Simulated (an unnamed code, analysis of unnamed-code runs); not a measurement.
# V_O (F centre) in MgO (Fm-3m): configuration coordinates and capture (+1/0), part 2 of 2

How strongly does a change of charge at V_O (F centre) couple to the lattice of MgO (Fm-3m)? We take a cell of 64 host atoms with 1 O taken out, with the states relaxed beforehand.

unnamed code; plane-wave PAW DFT, PBEsol; two charge states of a defect supercell on the line between their minima, with what follows for optical transitions and capture.

So far. Step 3 (Points between and beyond the minima): On a common scale the upper curve is charge +1 with an electron at the conduction bottom, so its minimum is set 2.27 eV (gap less level) over that of charge 0. Step 4 (Configuration-coordinate diagram): ΔQ = 1.025 amu½ Å, ΔR = 0.220 Å, so the mode's mass is 21.8 amu.

## Step 6: Orbitals for the electron–phonon coupling

Level of this step: plane-wave DFT on norm-conserving files, PBEsol; tight single point of a defect supercell with an export of orbitals (unnamed code).

The coupling needs overlaps of orbitals at neighbouring structures, which the program takes from norm-conserving runs with a tight threshold. They are made at the minimum of charge 0, the less charged state, and at four steps along the line, two short and two twice as long. The cutoff is set under the files' recommended 1143 eV to save time; its effect on the coupling is not tested here.

The input cc1.nc0/input.yaml has the atoms of cc1.q0.l0/input.yaml; these sections differ:

```yaml
crystal:
  symmetry: { detect: false }
basis:
  xc_grid: 2
  ecutwfc: 820
hamiltonian:
  xc: pbesol
  pseudopotentials: { kind: nc }
scf:
  occupations: { method: fermi_dirac, width: 0.01 }
  max_iter: 120
  lower_state_search: "off"
  n_extra_bands: 81
  convergence: { dr2_threshold: "1.0e-12 eV" }
output:
  orbitals: { bands: [v30, c30], seedname: "../cc1.nc0" }
  eigenstates: { localisation: true }
checkpoint:
  write: "../cc1.nc0.run"
  compress: false
  write_wavefunctions: true
  write_every: 100000
```

Left out against it: crystal.host.

Started as:

```sh
> dft run input.yaml --threads 4 --pin off --max-ram 7536MiB --backend cpu --events-out ev --progress --plain --runs-dir out
```

Numbers of over 12 decimals in the logs are rounded to 6 here.

Output:

```text
[...]
Warning: basis.ecutwfc = 820 eV is below the records' recommended 1142.878222 eV, and the density's cutoff is lower with it unless basis.ecutrho_ratio is high enough to keep the records' density cutoff: compare with a run at a higher cutoff
[...]
Crystal: 63 atoms, lattice volume = 598.823 Å³
Basis set: ecut = 820 eV, 31919 PW (Γ), exchange–correlation on 160×160×160 points (8 copies of the dense FFT grid, shifted against one another)
Bands: 334, of which v1, the nominal top of the filled ones, is band 253 counted from 1 (252 counted from 0)
Symmetry: 1 space group operations
k-points: 1
[...]
SCF iter   1: F=—  HF=-65637.161078 eV  |F-HF|=—  |Δ(HF+E_count)|=         —  Δρ=8.91e-2  dr2=2.15e1  ethr=3.10e-3  ⟨swp⟩=6.0  Hψ=1309  notcnv=0  defer=10
[...]
SCF iter  14: F=-65628.327065 eV  HF=-65628.327065 eV  |F-HF|=4.37e-11  |Δ(HF+E_count)|=  1.46e-11  Δρ=1.30e-8  dr2=5.68e-13  ethr=1.00e-12  ⟨swp⟩=13.0  Hψ=2089  notcnv=0
Converged-ψ floor refinement (derivative, response, wavefunction or occupation consumer): ⟨swp⟩=8.0  Hψ=1042  notcnv=0
SCF 1 converged in 14 iterations: F = -65628.327065 eV  dr2 = 5.68e-13
SCF converged after 14 iterations
Free energy (F): -65628.327065 eV
[...]
Internal energy: -65628.327065 eV  (E = F + TS)
E sigma→0 (E₀):  -65628.327065 eV
Fermi energy:    11.530163 eV
[...]
--- Band table (eV) ---
[...]
```

It took 14 s on 4 threads of AMD EPYC 7B13 (Zen 3), shared host; peak memory 1.6 GiB.

Levels next to the filling edge (bands from 0):

```csv
spin,band,energy (eV),occupation,spread over (atoms)
both,247,7.174,2.00,14.7
both,248,7.174,2.00,14.6
both,249,7.761,2.00,33.6
both,250,7.761,2.00,33.5
both,251,7.761,2.00,33.5
both,252,10.116,2.00,14.1
both,253,12.944,0.00,61.4
both,254,14.553,0.00,17.1
both,255,14.553,0.00,16.2
both,256,14.553,0.00,16.9
both,257,15.597,0.00,58.1
```

The displaced runs:

```csv
Q (amu½ Å),outcome,energy less the first (meV),time
-0.3329,converged,44.22,14 s
-0.1665,converged,11.06,12 s
0.1665,converged,10.53,13 s
0.3329,converged,42.15,14 s
```

## Step 7: The coupling

The slope of the matrix element between the defect level and the band-edge states, along the line, is the coupling that drives capture.

Input file cc1.yaml:

```yaml
reference: cc1.nc0.orbitals
displaced: [cc1.nc1.orbitals, cc1.nc2.orbitals, cc1.nc3.orbitals, cc1.nc4.orbitals]
states: [v8, c8]
```

Started as:

```sh
> dft overlap-orbitals cc1.yaml
```

Output:

```text
5 exports of 60 bands, 1 k-points, 1 spin channels
  cc1.nc1.orbitals: displacement 0.0713 Å, of one atom 0.0240 Å at most, of the centre of mass 0.0000 Å (removed); Q -0.33295 amu^1/2 Å
[...]
electron–phonon couplings W at the reference, in eV/(amu^1/2 Å), by a polynomial of degree 3 in Q (geometries fitted: 4); the fit error is an estimate, the difference from a quadratic fit; collinearity error 1.9e-8
k-point 0 (0.0000, 0.0000, 0.0000)
  state  energy (eV)  occupation  completeness       dE/dQ
  v10         7.1728      2.0000      0.997011    -0.14884
  v9          7.1728      2.0000      0.997011    -0.14883
  v8          7.1728      2.0000      0.997011    -0.14882
  v7          7.1743      2.0000      0.999933    -0.10996
  v6          7.1743      2.0000      0.999933    -0.10995
  v5          7.1743      2.0000      0.999933    -0.10992
  v4          7.7613      2.0000      0.998859    -0.05970
  v3          7.7613      2.0000      0.998859    -0.05969
  v2          7.7613      2.0000      0.998859    -0.05969
  v1         10.1158      2.0000      0.999114     0.79934
  c1         12.9445      0.0000      0.999749     0.01899
  c2         14.5527      0.0000      0.998939     0.63789
  c3         14.5528      0.0000      0.998939     0.63794
  c4         14.5528      0.0000      0.998939     0.63803
  c5         15.5967      0.0000      0.999459    -0.01519
  c6         15.5967      0.0000      0.999459    -0.01518
  c7         15.5967      0.0000      0.999459    -0.01518
  c8         15.6503      0.0000      0.999668    -0.07599
  pair         difference (eV)         |W| |W corrected|   fit error   |W| (eV per Å of the norm)  derivative coupling of corrected W (1/(amu^1/2 Å))
  v1 c1                 2.8287    0.294271      0.300366    0.000735                     1.374298             0.106187
  c1 c8                 2.7058    0.052573      0.057350    0.000070                     0.245527             0.021196
[...]
v9 v3                 0.5885    0.010960      0.010961    0.000668                     0.051187             0.018626
[...]
largest fit error between levels: 0.000735 eV/(amu^1/2 Å)
written to cc1.orbital_overlaps
```

It took 0.31 s on 4 threads.

W = d⟨defect|H|band⟩/dQ in eV amu⁻½ Å⁻¹, root mean square over the states named: the first spread-out states under and over the defect level, with partners within 0.06 eV, five at most; they need not be the host's band edges:

```csv
carrier,spin,defect level,edge states,|W|,|W| with the projectors' correction,fit error,slope of the defect level (same unit)
hole,both,v1,v2 v3 v4,1.5e-5,1.4e-5,3.6e-8,0.799
electron,both,v1,c1,0.294,0.300,7.4e-4,0.799
```

The largest couplings of the defect level to single states of the window: c1 (+2.83 eV) 0.30, c8 (+5.53 eV) 0.041, c2 (+4.44 eV) 1.3e-4, c3 (+4.44 eV) 1.3e-4, c7 (+5.48 eV) 2.9e-5.

## Step 8: Masses of the carriers

A charged centre draws or repels the carrier, by a factor that depends on its mass.

Input file masses/input.yaml:

```yaml
crystal:
  lattice:
    - [0.0, 2.1072019, 2.1072019]
    - [2.1072019, 0.0, 2.1072019]
    - [2.1072019, 2.1072019, 0.0]
  atoms:
    - { symbol: Mg, position: [0.0, 0.0, 0.0] }
    - { symbol: O, position: [0.5, 0.5, 0.5] }
basis:
  ecutwfc: 420
  xc_grid: 2
hamiltonian:
  xc: pbesol
kpoints:
  mp_grid: { grid: [11, 11, 11] }
scf:
  occupations: { method: fixed }
  n_extra_bands: 6
  self_checks: high
output:
  eigenstates:
    kpoints:
      - [0.0, 0.0, 0.0]
      - [0.0, 0.01006115, 0.01006115]
      - [0.0, -0.01006115, -0.01006115]
      - [0.01006115, 0.0, 0.01006115]
      - [-0.01006115, 0.0, -0.01006115]
      - [0.01006115, 0.01006115, 0.0]
      - [-0.01006115, -0.01006115, 0.0]
      - [0.0, 0.0, 0.0]
      - [0.0, 0.01006115, 0.01006115]
      - [0.0, -0.01006115, -0.01006115]
      - [0.01006115, 0.0, 0.01006115]
      - [-0.01006115, 0.0, -0.01006115]
      - [0.01006115, 0.01006115, 0.0]
      - [-0.01006115, -0.01006115, 0.0]
checkpoint:
  read: "../edges.run"
```

Started as:

```sh
> dft run input.yaml --threads 4 --pin off --max-ram 7536MiB --backend cpu --events-out ev --progress --plain --runs-dir out
```

Output:

```text
[...]
Crystal: 2 atoms, lattice volume = 18.713 Å³
Basis set: ecut = 420 eV, 339 PW (Γ), exchange–correlation on 40×40×40 points (8 copies of the dense FFT grid, shifted against one another)
Bands: 14, of which v1, the nominal top of the filled ones, is band 8 counted from 1 (7 counted from 0)
Symmetry: 48 space group operations
[...]
k-points: 56 of 1331
[...]
SCF 1 converged in 2 iterations: F = -2475.871349 eV  dr2 = 5.99e-11
[...]
NSCF: frozen V_eff on 14 k-points
SCF converged after 2 iterations
Free energy (F): -2475.871349 eV
[...]
Internal energy: -2475.871349 eV  (E = F + TS)
E sigma→0 (E₀):  -2475.871349 eV
Fermi energy:    7.992899 eV
[...]
--- Band table (eV; the first three rows and the last of 56) ---
[...]
[... further k-points left out ...]
```

It took 0.39 s on 4 threads; peak memory 0.28 GiB.

Second differences of the edge levels at 0.03 Å⁻¹, averaged as inverse masses over directions and degenerate bands, give 0.34 mₑ for electrons and 0.84 mₑ for holes (no spin–orbit coupling). They enter the Sommerfeld factor and the thermal velocity alone.

## Step 9: Capture of an electron, charge +1 to 0

The curves, the energy released (gap less level) and the coupling give the rate of capture by emission of many phonons. The lines are broadened by 0.8 of the final state's quantum from a parabola through all points (the command fits its own curves, starred points included); the degeneracy counts equivalent final structures from the two point groups; the ions beyond the cell enter as one more mode, at the host's longitudinal optical energy from its linear-response run.

Input file cc1.electron.yaml:

```yaml
curves:
  runs:
    initial: [cc1.qp1_M1.lm0.5.run, cc1.qp1_M1.lm0.25.run, cc1.qp1_M1.l0.run, cc1.qp1_M1.l0.25.run, cc1.qp1_M1.l0.5.run, cc1.qp1_M1.l0.75.run, cc1.qp1_M1.l1.run, cc1.qp1_M1.l1.25.run, cc1.qp1_M1.l1.5.run]
    final: [cc1.q0.lm0.5.run, cc1.q0.lm0.25.run, cc1.q0.l0.run, cc1.q0.l0.25.run, cc1.q0.l0.5.run, cc1.q0.l0.75.run, cc1.q0.l1.run, cc1.q0.l1.25.run, cc1.q0.l1.5.run]
    polar_host:
      electronic_epsilon: 3.25
      static_epsilon: 10.37
      phonon_energy: "85.8 meV"
energy_released: "2.268 eV"
coupling: 0.3
coupling_at: final
degeneracy: 1
carrier:
  effective_mass: 0.341
  charge_ratio: -1
  epsilon: 10.37
temperatures: [100, 150, 300, 500, 600, 700]
broadening: "44.0 meV"
```

Started as:

```sh
> dft capture-carriers cc1.electron.yaml
```

Output:

```text
initial          Q = 1.0258 u^1/2 Å, phonon energy 0.06038 eV, fitted to 0.00024 eV r.m.s.
final            Q = -0.0022 u^1/2 Å, phonon energy 0.05469 eV, fitted to 0.00416 eV r.m.s.
crossing         none
off the line     0.0011 u^1/2 Å at the most
beyond the cell  phonon energy 0.08580 eV, Huang–Rhys factor 5.9675, in the rates and not in the crossing
volume           598.82 Å^3
   T (K)   rate (1/s)   Sommerfeld   C (cm^3/s)     σ (cm^2)
   100.0    6.5175e10     1.5865e1   6.1918e-10   5.3621e-17
   150.0    6.7702e10     1.2956e1   5.2526e-10   3.7140e-17
   300.0    1.1915e11     9.1744e0   6.5462e-10   3.2730e-17
   500.0    4.3530e11     7.1317e0    1.8590e-9   7.1996e-17
   600.0    8.2766e11     6.5251e0    3.2340e-9   1.1434e-16
   700.0    1.4924e12     6.0561e0    5.4122e-9   1.7715e-16
note: cc1.qp1_M1.l1.run: stability_check_not_made
```

Elapsed: 0.55 s, on 4 threads.

The same call with one choice changed, at 300 K:

```csv
change,C (cm³/s),ratio to the first
none,6.55e-10,1
no polar mode of the host,1.59e-25,2.4e-16
a broadening of 1.2 phonon quanta,7.75e-10,1.2
"2.668 eV released, off the level's value on purpose (wrong on purpose)",3.18e-12,0.0049
```

## Step 10: Capture of a hole, charge 0 to +1

The curves, the energy released (the level) and the coupling give the rate of capture by emission of many phonons. The lines are broadened by 0.8 of the final state's quantum from a parabola through all points (the command fits its own curves, starred points included); the degeneracy counts equivalent final structures from the two point groups; the ions beyond the cell enter as one more mode, at the host's longitudinal optical energy from its linear-response run.

Input file cc1.hole.yaml:

```yaml
curves:
  runs:
    initial: [cc1.q0.lm0.5.run, cc1.q0.lm0.25.run, cc1.q0.l0.run, cc1.q0.l0.25.run, cc1.q0.l0.5.run, cc1.q0.l0.75.run, cc1.q0.l1.run, cc1.q0.l1.25.run, cc1.q0.l1.5.run]
    final: [cc1.qp1_M1.lm0.5.run, cc1.qp1_M1.lm0.25.run, cc1.qp1_M1.l0.run, cc1.qp1_M1.l0.25.run, cc1.qp1_M1.l0.5.run, cc1.qp1_M1.l0.75.run, cc1.qp1_M1.l1.run, cc1.qp1_M1.l1.25.run, cc1.qp1_M1.l1.5.run]
    polar_host:
      electronic_epsilon: 3.25
      static_epsilon: 10.37
      phonon_energy: "85.8 meV"
energy_released: "2.339 eV"
coupling: 1.42e-05
coupling_at: initial
degeneracy: 1
carrier:
  effective_mass: 0.839
  charge_ratio: 0
  epsilon: 10.37
temperatures: [150, 300, 350, 400, 500, 600]
broadening: "48.3 meV"
```

Started as:

```sh
> dft capture-carriers cc1.hole.yaml
```

Output:

```text
initial          Q = 1.0276 u^1/2 Å, phonon energy 0.05469 eV, fitted to 0.00416 eV r.m.s.
[...]
crossing         Q = 2.8365 u^1/2 Å, 1.1708 eV over the initial minimum, past the computed points
off the line     0.0011 u^1/2 Å at the most
[...]
volume           598.82 Å^3
   T (K)   rate (1/s)   Sommerfeld   C (cm^3/s)     σ (cm^2)
   150.0     1.2945e2     1.0000e0   7.7516e-20   8.5974e-27
   300.0     3.0229e2     1.0000e0   1.8102e-19   1.4197e-26
   350.0     4.4115e2     1.0000e0   2.6417e-19   1.9181e-26
   400.0     6.4672e2     1.0000e0   3.8727e-19   2.6303e-26
   500.0     1.3423e3     1.0000e0   8.0378e-19   4.8829e-26
   600.0     2.5689e3     1.0000e0   1.5383e-18   8.5309e-26
note: cc1.qp1_M1.l1.run: stability_check_not_made
```

It took 0.53 s on 4 threads.

## Step 11: Results

- level (plus 1/0) above the valence top: 2.34 eV
- ΔQ: 1.03 amu½ Å
- relaxation energy of charge plus 1: 0.46 eV
- relaxation energy of charge 0: 0.39 eV
- effective phonon of charge 0: 55 meV
- Huang–Rhys factor of charge 0: 7.1
- vertical level, plus 1 to 0: 3.17 eV above the valence top
- vertical level, 0 to plus 1: 1.40 eV above the valence top
- coupling to the filled band states v2 v3 v4: 1.4e-5 eV amu⁻½ Å⁻¹
- coupling to the empty band states c1: 0.30 eV amu⁻½ Å⁻¹

In words: A change of charge +1/0 moves the atoms by ΔQ = 1.03 amu½ Å and the cell's lattice takes up 0.46 eV (charge +1) and 0.39 eV (charge 0). From the lower to the upper state's minimum the largest moves are about 0.07 Å, by 6 Mg atoms, 2.1 Å from the defect's centre. From the cell's curves alone, an electron falling from the conduction bottom emits at 1.88 eV, and lifting it back takes 2.73 eV. For +1 to 0, the corrected one-particle levels (2.60 and 3.88 eV) miss the vertical level from total energies (3.17 eV) by up to 0.71 eV; PBEsol's curvature in the occupation and the error of the finite-size corrections both go into that miss. For 0 to +1, the corrected one-particle levels (2.28 and 0.70 eV) miss the vertical level from total energies (1.40 eV) by up to 0.88 eV; PBEsol's curvature in the occupation and the error of the finite-size corrections both go into that miss. With the corrections the emission is 1.44 eV, not 1.88: the difference comes from what the ions beyond the cell would take up later and the corrections and alignments at the two structures. The electron coefficient changes by a factor of 2.4e-16 with no polar mode of the host and 1.2 with a broadening of 1.2 phonon quanta. Capture of an electron releases 2.27 eV; the fitted curves don't cross (the host's polar mode, which takes up energy too, isn't in these curves), and C is 6.5e-10 cm³/s at 300 K: weak for a trap, but above radiative capture (about 1e-13 cm³/s). Along this line the defect level barely couples to the filled band states taken, so the printed hole coefficient (1.8e-19 cm³/s at 300 K) isn't taken as a result: other states of the band, or modes off this line, can couple more. The band states that the cell holds at the zone centre lie 0.58 eV farther apart than the gap, either because an edge doesn't fold onto this point or because the defect and the small cell push them apart; a coupling or rate may be that of a state off the edge. One coordinate stands for all modes. Where the curves cross high up or not at all, a rate falls steeply with the energy released, so the functional's gap error can move it by orders of magnitude. Ions beyond the cell can't answer the change of charge, so relaxation energies and S on the line, which come from uncorrected cell energies, are too small in ionic hosts, in small cells by a factor that can pass two. The runs told in this session's steps took 3.2 min of wall time together, on 4 threads. What this leaves open: sampling at the zone centre alone can move energies of charged and open-shell states by tenths of an eV or more in cells of this size; the images are only 8.4 Å apart; PBEsol makes the gap too small and tends to spread out bound carriers.

[Logs are printed without paths, hosts, clocks, repeated set-up lines and the standing remarks that a program may print on its own settings, such as how far it seeks lower states.]

[Hosts, paths, dates, database ids (printed as entryN), source tags and the programs' standing remarks are cut or masked in the printed files.]

[For some hosts the program warned that the k-mesh of the response run may be too coarse for force constants and the static dielectric constant; such warnings are not shown here.]
